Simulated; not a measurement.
# GaN (P6_3mc): F_N, q = 0

One charge state (0) of a substitutional impurity in GaN (P6_3mc), run in a cell of 72 host atoms with 1 N taken out and 1 F put in.

Main program and level: unnamed code; plane-wave PAW DFT, r2SCAN; relaxation and single points of a defect supercell.

## 1. The starting structure

The cell holds 72 atoms: 36 Ga, 35 N and 1 F. Cell: a = 9.550 Å, b = 9.550 Å, c = 10.368 Å, α = 90.0°, β = 90.0°, γ = 120.0°. It derives from GaN (space group P6_3mc). Nearest the centre at fractional (0.556, 0.444, 0.438): F35 at 0.00 Å, Ga26 at 1.95 Å, Ga58 at 1.95 Å, Ga34 at 1.95 Å, Ga33 at 1.95 Å, N28 at 3.18 Å, N32 at 3.18 Å, N60 at 3.18 Å.

Coordinates:

```xyz
72
Lattice="9.5498 0.0000 0.0000 -4.7749 8.2704 0.0000 0.0000 0.0000 10.3677" Properties=species:S:1:pos:R:3 pbc="T T T"
Ga    1.5916    0.9189    2.5873
Ga    0.0000    1.8379    5.1792
N     1.5916    0.9189    4.5405
N     0.0000    1.8379    1.9486
Ga    1.5916    0.9189    7.7711
Ga    0.0000    1.8379   10.3630
N     1.5916    0.9189    9.7243
N     0.0000    1.8379    7.1324
Ga    0.0000    3.6757    2.5873
Ga   -1.5916    4.5947    5.1792
N     0.0000    3.6757    4.5405
N    -1.5916    4.5947    1.9486
Ga    0.0000    3.6757    7.7711
Ga   -1.5916    4.5947   10.3630
N     0.0000    3.6757    9.7243
N    -1.5916    4.5947    7.1324
Ga   -1.5916    6.4325    2.5873
Ga   -3.1833    7.3515    5.1792
N    -1.5916    6.4325    4.5405
N    -3.1833    7.3515    1.9486
Ga   -1.5916    6.4325    7.7711
Ga   -3.1833    7.3515   10.3630
N    -1.5916    6.4325    9.7243
N    -3.1833    7.3515    7.1324
Ga    4.7749    0.9189    2.5873
Ga    3.1833    1.8379    5.1792
N     4.7749    0.9189    4.5405
N     3.1833    1.8379    1.9486
Ga    4.7749    0.9189    7.7711
Ga    3.1833    1.8379   10.3630
N     4.7749    0.9189    9.7243
N     3.1833    1.8379    7.1324
Ga    3.1833    3.6757    2.5873
Ga    1.5916    4.5947    5.1792
F     3.1833    3.6757    4.5405
N     1.5916    4.5947    1.9486
Ga    3.1833    3.6757    7.7711
Ga    1.5916    4.5947   10.3630
N     3.1833    3.6757    9.7243
N     1.5916    4.5947    7.1324
Ga    1.5916    6.4325    2.5873
Ga    0.0000    7.3515    5.1792
N     1.5916    6.4325    4.5405
N     0.0000    7.3515    1.9486
Ga    1.5916    6.4325    7.7711
Ga    0.0000    7.3515   10.3630
N     1.5916    6.4325    9.7243
N     0.0000    7.3515    7.1324
Ga    7.9582    0.9189    2.5873
Ga    6.3665    1.8379    5.1792
N     7.9582    0.9189    4.5405
N     6.3665    1.8379    1.9486
Ga    7.9582    0.9189    7.7711
Ga    6.3665    1.8379   10.3630
N     7.9582    0.9189    9.7243
N     6.3665    1.8379    7.1324
Ga    6.3665    3.6757    2.5873
Ga    4.7749    4.5947    5.1792
N     6.3665    3.6757    4.5405
N     4.7749    4.5947    1.9486
Ga    6.3665    3.6757    7.7711
Ga    4.7749    4.5947   10.3630
N     6.3665    3.6757    9.7243
N     4.7749    4.5947    7.1324
Ga    4.7749    6.4325    2.5873
Ga    3.1833    7.3515    5.1792
N     4.7749    6.4325    4.5405
N     3.1833    7.3515    1.9486
Ga    4.7749    6.4325    7.7711
Ga    3.1833    7.3515   10.3630
N     4.7749    6.4325    9.7243
N     3.1833    7.3515    7.1324
```

The host's dielectric constants go in as inputs: (5.83, 5.83, 6.02) for the electrons alone, (10.10, 10.10, 11.19) with the ions, computed on the host (DFPT, PBEsol, on the r2SCAN cell), and a cell off the functional's own equilibrium shifts the ionic part.

The cell's shortest repeat is 9.5 Å.

## 2. Geometry, r2SCAN

Each atom starts 0.05 Å or so off its site in a random direction: a symmetric start keeps its symmetry, and would miss off-centre moves and Jahn–Teller distortions. Forces are taken at one point at (¼, ¼, ¼).

Contents of q0.relax/input.yaml:

```yaml
crystal:
  lattice:
    - [3.18327254, 0.0, 0.0]
    - [-1.59163627, 2.75679489, 0.0]
    - [0.0, 0.0, 5.18383161]
  atoms:
    - { symbol: Ga, position: [0.66666667, 0.33333333, 0.49910624] }
    - { symbol: Ga, position: [0.33333333, 0.66666667, 0.99910624] }
    - { symbol: "N", position: [0.66666667, 0.33333333, 0.87589376] }
    - { symbol: "N", position: [0.33333333, 0.66666667, 0.37589376] }
  supercell: [3, 3, 2]
  defects: [{ substitution: { at: 34, symbol: F } }]
basis:
  ecutwfc: 500
  xc_grid: 2
hamiltonian:
  xc: r2scan
  pseudopotentials: { kind: paw, paw: { folder: soft_1 } }
kpoints:
  mp_grid: { grid: [1, 1, 1], shift: [0.25, 0.25, 0.25] }
scf:
  occupations: { method: fixed }
  max_iter: 100
output:
  forces: true
  charged_corrections: { epsilon: [5.83, 5.83, 6.02], static_epsilon: [10.1, 10.1, 11.19] }
relax:
  f_tol: 0.02
  max_steps: 80
  random_displacement: { amplitude: 0.05, seed: 9210 }
checkpoint:
  write: "../q0.relax.run"
  compress: false
  write_wavefunctions: true
  write_every: 100000
```

Started as:

```bash
$ dft run input.yaml --threads 4 --pin off --max-ram 15073MiB --backend cpu --events-out ev --progress --plain --runs-dir out
```

Numbers of over 12 decimals in the logs are rounded to 6 here.

What it wrote:

```text
[... repeated set-up lines and file paths are left out, and long positions are rounded to six places ...]
Engine: dft, aarch64-unknown-linux-gnu
Pseudopotentials: kind: paw
Pseudopotential: Ga, paw, valence charge 13, recommended cutoff 500 eV (meta_gga), soft_1/Ga.paw
Pseudopotential: N, paw, valence charge 5, recommended cutoff 500 eV (meta_gga), soft_1/N.paw
Pseudopotential: F, paw, valence charge 7, recommended cutoff 500 eV (meta_gga), soft_1/F.paw
Functional definition: r2SCAN
  parameter k0 = 0.174
  parameter k1 = 0.065
  parameter a1 = 4.9479
  exchange = r2scan_x(k0 = k0, k1 = k1, a1 = a1)
  correlation = r2scan_c
Crystal: 72 atoms, lattice volume = 818.845 Å³
Basis set: ecut = 500 eV, 20899 PW (Γ), exchange–correlation on 144×144×160 points (8 copies of the dense FFT grid, shifted against one another)
Bands: 397, of which v1, the nominal top of the filled ones, is band 325 counted from 1 (324 counted from 0)
Symmetry: 1 space group operations
k-points: 1
Non-local potential: Ga, projectors of the file, l = 0: 2, l = 1: 2, l = 2: 3, l = 3: 1
Non-local potential: N, projectors of the file, l = 0: 2, l = 1: 2, l = 2: 1
Non-local potential: F, projectors of the file, l = 0: 2, l = 1: 2, l = 2: 1
PAW form: soft (Blöchl's): semilocal exchange-correlation on the pseudo side does not see the compensation charge
PAW frozen core: Ga, regenerated for the run's functional (the file was generated under x = pbe(κ = 0.804, μ = 0.219515), c = pbe(β = 0.066725))
PAW frozen core: N, regenerated for the run's functional (the file was generated under x = pbe(κ = 0.804, μ = 0.219515), c = pbe(β = 0.066725))
PAW frozen core: F, regenerated for the run's functional (the file was generated under x = pbe(κ = 0.804, μ = 0.219515), c = pbe(β = 0.066725))
PAW one-centre angular grid: Ga, 590 points (default); XC on 160 Gauss nodes
PAW one-centre angular grid: N, 302 points (default); XC on 160 Gauss nodes
PAW one-centre angular grid: F, 302 points (default); XC on 160 Gauss nodes
Initial density: superposition of atomic densities (chi_scale 0.1, normalization cell, long waves kept (reshape's long-wave potential 0.56 eV rms))
Initial wavefunctions: pseudopotential atomic-orbital guess
Functional: x = r2scan, c = r2scan; τ floored in thin density (d = 2e-4 eV/Å³)
SCF iter   1: F=—  HF=-150806.901910 eV  |F-HF|=—  |Δ(HF+E_count)|=         —  Δρ=1.45e-1  dr2=1.94e2  dr2_τ=1.23e1  ethr=3.10e-3  ⟨swp⟩=4.0  Hψ=1045  notcnv=0  defer=68
preconditioner: auto → Resta (q_TF=auto, 2.625 Å⁻¹)  ε∞=4.4  [insulator: Δε(μ)=0.727 eV  Ē_g=17.944 eV  n_scr=236 (ndim 8)  ℏωp=33.1 eV  f_vac=0.000  ε∞_Penn≈4.4]
SCF iter   2: F=—  HF=-150770.312642 eV  |F-HF|=—  |Δ(HF+E_count)|=    3.66e1  Δρ=6.74e-2  dr2=1.93e1  dr2_τ=3.21e0  ethr=3.10e-3  ⟨swp⟩=5.0  Hψ=894  notcnv=0  defer=67
SCF iter   3: F=—  HF=-150769.243370 eV  |F-HF|=—  |Δ(HF+E_count)|=    1.07e0  Δρ=2.96e-2  dr2=4.74e0  dr2_τ=1.87e-1  ethr=2.97e-3  ⟨swp⟩=3.0  Hψ=770  notcnv=0  defer=65
SCF iter   4: F=—  HF=-150769.087561 eV  |F-HF|=—  |Δ(HF+E_count)|=   1.56e-1  Δρ=6.07e-3  dr2=3.71e-1  dr2_τ=3.79e-2  ethr=7.29e-4  ⟨swp⟩=4.0  Hψ=767  notcnv=0  defer=70
SCF iter   5: F=—  HF=-150769.103808 eV  |F-HF|=—  |Δ(HF+E_count)|=   1.62e-2  Δρ=2.73e-3  dr2=3.62e-2  dr2_τ=1.72e-3  ethr=5.70e-5  ⟨swp⟩=4.0  Hψ=663  notcnv=0  defer=70
SCF iter   6: F=—  HF=-150769.123311 eV  |F-HF|=—  |Δ(HF+E_count)|=   1.95e-2  Δρ=9.72e-4  dr2=5.64e-3  dr2_τ=5.17e-4  ethr=5.57e-6  ⟨swp⟩=3.0  Hψ=661  notcnv=0  defer=70
SCF iter   7: F=—  HF=-150769.119361 eV  |F-HF|=—  |Δ(HF+E_count)|=   3.95e-3  Δρ=3.26e-4  dr2=6.50e-4  dr2_τ=5.34e-5  ethr=8.67e-7  ⟨swp⟩=2.0  Hψ=724  notcnv=0  defer=70
SCF iter   8: F=—  HF=-150769.119433 eV  |F-HF|=—  |Δ(HF+E_count)|=   7.23e-5  Δρ=9.14e-5  dr2=4.93e-5  dr2_τ=4.03e-6  ethr=1.00e-7  ⟨swp⟩=2.0  Hψ=660  notcnv=0  defer=70
SCF iter   9: F=—  HF=-150769.119488 eV  |F-HF|=—  |Δ(HF+E_count)|=   5.44e-5  Δρ=4.13e-5  dr2=1.28e-5  dr2_τ=1.80e-6  ethr=1.54e-9  ⟨swp⟩=5.0  Hψ=1370  notcnv=0
SCF iter  10: F=-150769.119485 eV  HF=-150769.119486 eV  |F-HF|=4.57e-7  |Δ(HF+E_count)|=   2.16e-6  Δρ=1.35e-5  dr2=1.22e-6  dr2_τ=1.52e-7  ethr=1.54e-9  ⟨swp⟩=4.0  Hψ=1051  notcnv=0
SCF 1 converged in 10 iterations: F = -150769.119485 eV  dr2 = 1.22e-6
  greatest PAW one-centre occupation: 0.995 electrons in one spin orbital (limit 2), on the Ga atom at site 32 (counted from 0), in its partial waves of l = 2
relax step   1: F+E_penalty+E_count = -150769.11948522 eV  Δ(F+E_penalty+E_count) = +0.000e0 eV  max|allowed force component| = 3.073e0 eV/Å  Δτ_max = 0.0000 Å  (10 SCF iters, dr2 threshold 1.00e-5 eV, accepted)
[... the SCF cycles and remarks between the steps are left out from here to the last step ...]
relax step   2: F+E_penalty+E_count = -150770.90272079 eV  Δ(F+E_penalty+E_count) = -1.783e0 eV  max|allowed force component| = 1.464e0 eV/Å  Δτ_max = 0.0926 Å  (6 SCF iters, dr2 threshold 1.00e-4 eV, accepted)
relax step   3: F+E_penalty+E_count = -150771.61207336 eV  Δ(F+E_penalty+E_count) = -7.094e-1 eV  max|allowed force component| = 9.978e-1 eV/Å  Δτ_max = 0.2000 Å  (6 SCF iters, dr2 threshold 1.00e-4 eV, accepted)
relax step   4: F+E_penalty+E_count = -150771.89764769 eV  Δ(F+E_penalty+E_count) = -2.856e-1 eV  max|allowed force component| = 1.341e0 eV/Å  Δτ_max = 0.2000 Å  (6 SCF iters, dr2 threshold 1.00e-4 eV, accepted)
relax step   5: F+E_penalty+E_count = -150772.16730603 eV  Δ(F+E_penalty+E_count) = -2.697e-1 eV  max|allowed force component| = 1.062e0 eV/Å  Δτ_max = 0.1951 Å  (6 SCF iters, dr2 threshold 1.00e-4 eV, accepted)
relax step   6: F+E_penalty+E_count = -150772.50147745 eV  Δ(F+E_penalty+E_count) = -3.342e-1 eV  max|allowed force component| = 6.864e-1 eV/Å  Δτ_max = 0.2000 Å  (6 SCF iters, dr2 threshold 1.00e-4 eV, accepted)
relax step   7: F+E_penalty+E_count = -150772.69461371 eV  Δ(F+E_penalty+E_count) = -1.931e-1 eV  max|allowed force component| = 4.535e-1 eV/Å  Δτ_max = 0.2000 Å  (6 SCF iters, dr2 threshold 1.00e-4 eV, accepted)
relax step   8: F+E_penalty+E_count = -150772.73500246 eV  Δ(F+E_penalty+E_count) = -4.039e-2 eV  max|allowed force component| = 5.248e-1 eV/Å  Δτ_max = 0.1687 Å  (6 SCF iters, dr2 threshold 8.59e-5 eV, accepted)
relax step   9: F+E_penalty+E_count = -150772.69182886 eV  Δ(F+E_penalty+E_count) = +4.317e-2 eV  max|allowed force component| = 4.222e-1 eV/Å  Δτ_max = 0.2000 Å  (6 SCF iters, dr2 threshold 1.00e-4 eV, rejected (line search))
relax step  10: F+E_penalty+E_count = -150772.77398544 eV  Δ(F+E_penalty+E_count) = -3.898e-2 eV  max|allowed force component| = 1.503e-1 eV/Å  Δτ_max = 0.1000 Å  (9 SCF iters, accepted)
relax step  11: F+E_penalty+E_count = -150772.79991987 eV  Δ(F+E_penalty+E_count) = -2.593e-2 eV  max|allowed force component| = 1.365e-1 eV/Å  Δτ_max = 0.1000 Å  (8 SCF iters, dr2 threshold 1.85e-6 eV, accepted)
relax step  12: F+E_penalty+E_count = -150772.79161418 eV  Δ(F+E_penalty+E_count) = +8.306e-3 eV  max|allowed force component| = 2.825e-1 eV/Å  Δτ_max = 0.1462 Å  (8 SCF iters, dr2 threshold 1.53e-6 eV, rejected (line search))
relax step  13: F+E_penalty+E_count = -150772.81718850 eV  Δ(F+E_penalty+E_count) = -1.727e-2 eV  max|allowed force component| = 1.080e-1 eV/Å  Δτ_max = 0.0701 Å  (9 SCF iters, accepted)
relax step  14: F+E_penalty+E_count = -150772.82272491 eV  Δ(F+E_penalty+E_count) = -5.536e-3 eV  max|allowed force component| = 8.341e-2 eV/Å  Δτ_max = 0.0731 Å  (6 SCF iters, dr2 threshold 7.30e-6 eV, accepted)
relax step  15: F+E_penalty+E_count = -150772.81545266 eV  Δ(F+E_penalty+E_count) = +7.272e-3 eV  max|allowed force component| = 1.914e-1 eV/Å  Δτ_max = 0.1125 Å  (7 SCF iters, dr2 threshold 4.15e-6 eV, rejected (line search))
relax step  16: F+E_penalty+E_count = -150772.82435073 eV  Δ(F+E_penalty+E_count) = -1.626e-3 eV  max|allowed force component| = 3.267e-2 eV/Å  Δτ_max = 0.0414 Å  (8 SCF iters, accepted)
SCF iter   1: F=—  HF=-150772.822544 eV  |F-HF|=—  |Δ(HF+E_count)|=         —  Δρ=6.43e-4  dr2=1.92e-3  dr2_τ=6.74e-3  ethr=4.29e-6  ⟨swp⟩=4.0  Hψ=901  notcnv=0  defer=70
SCF iter   2: F=—  HF=-150772.824324 eV  |F-HF|=—  |Δ(HF+E_count)|=   1.78e-3  Δρ=3.00e-4  dr2=4.72e-4  dr2_τ=1.38e-5  ethr=2.95e-7  ⟨swp⟩=2.0  Hψ=761  notcnv=0  defer=70
SCF iter   3: F=—  HF=-150772.824252 eV  |F-HF|=—  |Δ(HF+E_count)|=   7.21e-5  Δρ=5.50e-5  dr2=2.62e-5  dr2_τ=2.25e-6  ethr=7.26e-8  ⟨swp⟩=2.0  Hψ=657  notcnv=0  defer=65
SCF iter   4: F=—  HF=-150772.824758 eV  |F-HF|=—  |Δ(HF+E_count)|=   5.07e-4  Δρ=2.66e-5  dr2=4.90e-6  dr2_τ=5.77e-7  ethr=4.03e-9  ⟨swp⟩=2.0  Hψ=657  notcnv=0  defer=65
SCF iter   5: F=—  HF=-150772.824758 eV  |F-HF|=—  |Δ(HF+E_count)|=   6.44e-7  Δρ=8.03e-6  dr2=5.06e-7  dr2_τ=2.75e-8  ethr=7.54e-10  ⟨swp⟩=2.0  Hψ=657  notcnv=0  defer=65
SCF iter   6: F=-150772.824758 eV  HF=-150772.824758 eV  |F-HF|=5.41e-8  |Δ(HF+E_count)|=   9.93e-8  Δρ=2.85e-6  dr2=5.26e-8  dr2_τ=4.92e-9  ethr=1.54e-11  ⟨swp⟩=4.0  Hψ=1376  notcnv=0
SCF 17 converged in 6 iterations: F = -150772.824758 eV  dr2 = 5.26e-8
relax step  17: F+E_penalty+E_count = -150772.82475770 eV  Δ(F+E_penalty+E_count) = -4.070e-4 eV  max|allowed force component| = 1.164e-2 eV/Å  Δτ_max = 0.0103 Å  (6 SCF iters, accepted)
NSCF: frozen V_eff on 1 k-points
the band table was solved once a step of the walk had ended and its energy, with any forces and stress, was formed, with the checks that follow a solve (1540 applications of the Hamiltonian). They found nothing against the state; [...]
iter 1 solved again at ethr=8.10e-12 eV; its pass at ethr=3.10e-3 eV (dr2=5.26e-8 eV) is discarded
SCF iter   1: F=—  HF=-150772.824758 eV  |F-HF|=—  |Δ(HF+E_count)|=         —  Δρ=2.85e-6  dr2=5.26e-8  dr2_τ=4.92e-9  ethr=8.10e-12  ⟨swp⟩=1.0  Hψ=1103  notcnv=0
SCF iter   2: F=-150772.824758 eV  HF=-150772.824758 eV  |F-HF|=4.13e-9  |Δ(HF+E_count)|=   1.31e-8  Δρ=1.30e-6  dr2=1.22e-8  dr2_τ=9.20e-10  ethr=8.09e-12  ⟨swp⟩=4.0  Hψ=1195  notcnv=0
SCF 18 converged in 2 iterations: F = -150772.824758 eV  dr2 = 1.22e-8
NSCF: frozen V_eff on 1 k-points
the band table was solved once a step of the walk had ended and its energy, with any forces and stress, was formed, with the checks that follow a solve (1112 applications of the Hamiltonian). They found nothing against the state; [...]
SCF converged after 2 iterations
Free energy (F): -150772.824758 eV
Harris-Foulkes:  -150772.824758 eV  (|F-HF|=4.13e-9)
Internal energy: -150772.824758 eV  (E = F + TS)
E sigma→0 (E₀):  -150772.824758 eV
Fermi energy:    10.768983 eV
--- Per-component energies (eV) ---
  E_band       = -575.884043
  E_kinetic    = 8733.233294
  E_local      = -51341.906131  (includes V_loc(G=0)·N_el)
  E_nonlocal   = -1860.202156
  E_hartree    = 32504.919181
  E_xc         = -4191.002696
  E_vxc        = -5072.918070  (∫ρ·V_xc dr)
  E_paw        = -77163.764432  (= ΣΔE_a)
  E_vpaw       = -16321.896943  (= ΣTr[D̂ρ^β])
  E_aug_tail   = 0.001198  (compensation charges beyond the density's cutoff)
  E_vtau       = 277.965843  (kinetic-family band-sum trace: ∫τ·v_τ [+ j·A + Jᵃ·Aᵃ] dr)
  E_ewald      = -57429.526504
  E_core_change = -24.576512  (= ΣΔE_core)
  E_smearing   = -0.000000  (= −TS)
  E_closure    = 0.000000  (closes the sum)
  Σ components = -150772.824758   (vs F -150772.824758, Δ=0.00e0)
--- Forces (eV/Å), atoms counted from 1 ---
  atom   1  Ga     0.00096953     0.00237208     0.00719626
  atom   2  Ga     0.00604104    -0.00237464    -0.00121067
  [... 23 atoms left out ...]
  atom  26  Ga    -0.00706000    -0.01042632     0.00568503
  [... 1 atom left out ...]
  atom  28  N     -0.00016370     0.00113889    -0.00139949
  [... 3 atoms left out ...]
  atom  32  N     -0.00075294    -0.00529309     0.01167446
  atom  33  Ga     0.00170437    -0.00023162     0.00517663
  atom  34  Ga     0.00605293     0.00412467    -0.00734596
  atom  35  F      0.00905558     0.00609437    -0.00796382
  atom  36  N      0.00208063    -0.00143787    -0.01090820
  [... 21 atoms left out ...]
  atom  58  Ga    -0.00430999    -0.00431315    -0.00791030
  [... 1 atom left out ...]
  atom  60  N     -0.00114160    -0.00127596    -0.00493049
  [... 3 atoms left out ...]
  atom  64  N      0.00346506     0.00351704     0.00599244
  [... 8 atoms left out ...]
  max |Σ_I F_I| component: 2.34e-3 eV/Å
--- Band table (eV) ---
  k-point 0: bands = ["-16.4065", "-7.1583", "-6.9731", "-6.9164", [... 389 left out ...] "18.5824", "18.6851", "18.8549", "18.8891"]
--- Relaxed structure (17 steps of the walk, 14 accepted, 0 SCFs on fresh bases) ---
  F+E_penalty+E_count = -150772.82475770 eV   max|allowed force component| = 1.164e-2 eV/Å
  atoms:
    - { symbol: Ga, position: [0.221365, 0.112672, 0.250270] }
    - { symbol: Ga, position: [0.104026, 0.220322, 0.499631] }
    [... 23 atoms left out ...]
    - { symbol: Ga, position: [0.435407, 0.240313, 0.506438] }
    [... 1 atom left out ...]
    - { symbol: N, position: [0.442063, 0.220437, 0.184126] }
    [... 3 atoms left out ...]
    - { symbol: N, position: [0.441568, 0.220721, 0.695206] }
    - { symbol: Ga, position: [0.561555, 0.446979, 0.214934] }
    - { symbol: Ga, position: [0.438163, 0.528604, 0.506944] }
    - { symbol: F, position: [0.632847, 0.434133, 0.385118] }
    - { symbol: N, position: [0.444120, 0.556031, 0.187233] }
    [... 21 atoms left out ...]
    - { symbol: Ga, position: [0.805493, 0.567624, 0.505462] }
    [... 1 atom left out ...]
    - { symbol: N, position: [0.788054, 0.562396, 0.178188] }
    [... 3 atoms left out ...]
    - { symbol: N, position: [0.776328, 0.555287, 0.688709] }
    [... 8 atoms left out ...]
```

Wall time 9.8 min (4 threads of Arm Neoverse V1, shared host); peak memory 2.8 GiB; 37 min of CPU time.

Relaxation path:

| step | energy less that of the first step (eV) | largest force component (eV/Å) |
| --- | --- | --- |
| 1 | 0.0000 | 3.0725 |
| 2 | -1.7832 | 1.4638 |
| 3 | -2.4926 | 0.9978 |
| 4 | -2.7782 | 1.3413 |
| 5 | -3.0478 | 1.0619 |
| 6 | -3.3820 | 0.6864 |
| 7 | -3.5751 | 0.4535 |
| 8 | -3.6155 | 0.5248 |
| 9 | -3.5723 | 0.4222 |
| 10 | -3.6545 | 0.1503 |
| 11 | -3.6804 | 0.1365 |
| 12 | -3.6721 | 0.2825 |
| 13 | -3.6977 | 0.1080 |
| 14 | -3.7032 | 0.0834 |
| 15 | -3.6960 | 0.1914 |
| 16 | -3.7049 | 0.0327 |
| 17 | -3.7053 | 0.0116 |

Relaxation steps 9, 12, 15 were tried and not accepted.

The atoms that moved most (Å, from the sites as typed, ahead of the random displacement, the mean shift of all atoms taken out):

| atom | dx | dy | dz | length |
| --- | --- | --- | --- | --- |
| F35 | 0.786 | -0.089 | -0.547 | 0.962 |
| Ga33 | 0.043 | 0.017 | -0.359 | 0.362 |
| Ga34 | 0.067 | -0.226 | 0.077 | 0.248 |
| Ga26 | -0.174 | 0.146 | 0.072 | 0.239 |
| Ga58 | 0.205 | 0.096 | 0.062 | 0.235 |
| N60 | 0.064 | 0.053 | -0.101 | 0.131 |
| N27 | -0.095 | 0.045 | 0.050 | 0.116 |
| N40 | -0.046 | 0.009 | 0.099 | 0.110 |

The largest force component ends at 0.0116 eV/Å, within the tolerance of 0.02 eV/Å. The energy fell by 3.71 eV, counted from the randomly displaced start.

Neighbours of F35 at the end:

| atom | distance (Å) |
| --- | --- |
| Ga33 | 1.917 |
| Ga58 | 1.949 |
| Ga26 | 2.252 |
| N59 | 2.545 |
| N60 | 2.546 |
| Ga34 | 2.746 |
| N27 | 2.783 |
| Ga57 | 2.787 |

(Continued in part 2 of 2.)

[Logs are printed without paths, hosts, clocks, repeated set-up lines and the standing remarks that a program may print on its own settings, such as how far it seeks lower states.]

[Hosts, paths, dates, database ids (printed as entryN), source tags and the programs' standing remarks are cut or masked in the printed files.]

[A defect's name tells the site on which it was built; relaxed atoms can leave that site.]

[For some hosts the program warned that the k-mesh of the response run may be too coarse for force constants and the static dielectric constant; such warnings are not shown here.]
